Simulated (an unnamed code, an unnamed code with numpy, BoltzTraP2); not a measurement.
# SnSeS: Seebeck coefficient, 300 K against p-type doping, fitted and tested on a withheld row

System: SnSeS, 1 Sn, 1 Se and 1 S in the cell, space group P3m1. Cell as run: a = 3.734, b = 3.734, c = 6.108 Å, angles 90.0, 90.0, 120.0°, 3 atoms. From the study “SnSeS: band edges, effective masses and transport”.

Method: DFT PBEsol, scalar-relativistic, plane waves, PAW (unnamed code). Settings shared by all rows: cutoff 420 eV. Semilocal functionals usually give gaps that are too small, and light masses that are too light along with them. Spin–orbit coupling is left out, which can shift and split bands of the heavier elements.

Boltzmann transport in rigid bands with a constant relaxation time, without phonon drag. Mean of the diagonal.

Computed values, one withheld:

```csv
p-type doping (cm⁻³),"Seebeck coefficient, 300 K (μV/K)"
1.000e17,872.1
1.000e18,673.7
3.000e18,579.1
1.000e19,?
3.000e19,381.5
1.000e20,279.9
3.000e20,191.2
1.000e21,108.2
```

**Question.** Choose a law, fit it, and give the withheld Seebeck coefficient, 300 K (p-type doping = 1.000e19 cm⁻³).

**Law.** For a non-degenerate semiconductor the Seebeck coefficient moves by (k/e) ln 10 = 198 μV/K for each decade of carriers, a straight line in log10 n. Only rows with |S| over 200 μV/K (a picked bound, near the onset of degeneracy) and past any maximum of |S| are used. In symbols, S = c0 + c1 log10 n, with Seebeck coefficient, 300 K in μV/K.

**Fit.** Least squares on 5 rows: the means are 18.5908 for log10 n and 557.26 for the value; the sums about the means are Sxx = 5.66383 and Sxy = -1118.74. So c1 = Sxy/Sxx = -197.523 and c0 = 557.26 − c1 × 18.5908 = 4229.38.

```csv
p-type doping (cm⁻³),log10 n,computed,fit,computed − fit
1.000e17,17,872.1,871.49,0.61
1.000e18,18,673.7,673.97,-0.27
3.000e18,18.477,579.1,579.75,-0.65
3.000e19,19.477,381.5,382.22,-0.72
1.000e20,20,279.9,278.92,0.98
```

The slope is -198 μV/K a decade, 100 % of the non-degenerate 198.

**Prediction.** At p-type doping = 1.000e19 cm⁻³, log10 n = 19, so the law predicts 476.44 μV/K. The computed value is 475.6 μV/K, 0.84 below the prediction (0.2 % of it). The row lies between fitted rows, so this is an interpolation. The miss is about equal to the rms residual of the fit, 0.69.

Measured cost of this study's runs, whether or not they are used above (unnamed code, PBEsol, SnSeS, 3 atoms, cutoff 420 eV), all on 2 threads of Intel Xeon Platinum 8488C (Sapphire Rapids), shared host:

| run | k-mesh | dense mesh | runs | wall time |
| --- | --- | --- | --- | --- |
| SCF | 6×6×4 | – | 1 | 2.6 s |
| cell relaxation | 9×9×4 | – | 2 | 11 to 24 s each |
| SCF, dense-mesh levels and bands, from a saved state | 9×9×4 | 18×18×10 | 1 | 17 s |
| SCF and states at listed k-points, from a saved state | 9×9×4 | – | 3 | 4.1 to 13 s each |

[Launcher and loader lines and one remark on files are left out of these logs.]

[Logs are printed without paths, hosts, clocks, repeated set-up lines and the standing remarks that a program may print on its own settings, such as how far it seeks lower states.]

[Hosts, paths, dates, database ids (printed as entryN), source tags and the programs' standing remarks are cut or masked in the printed files.]
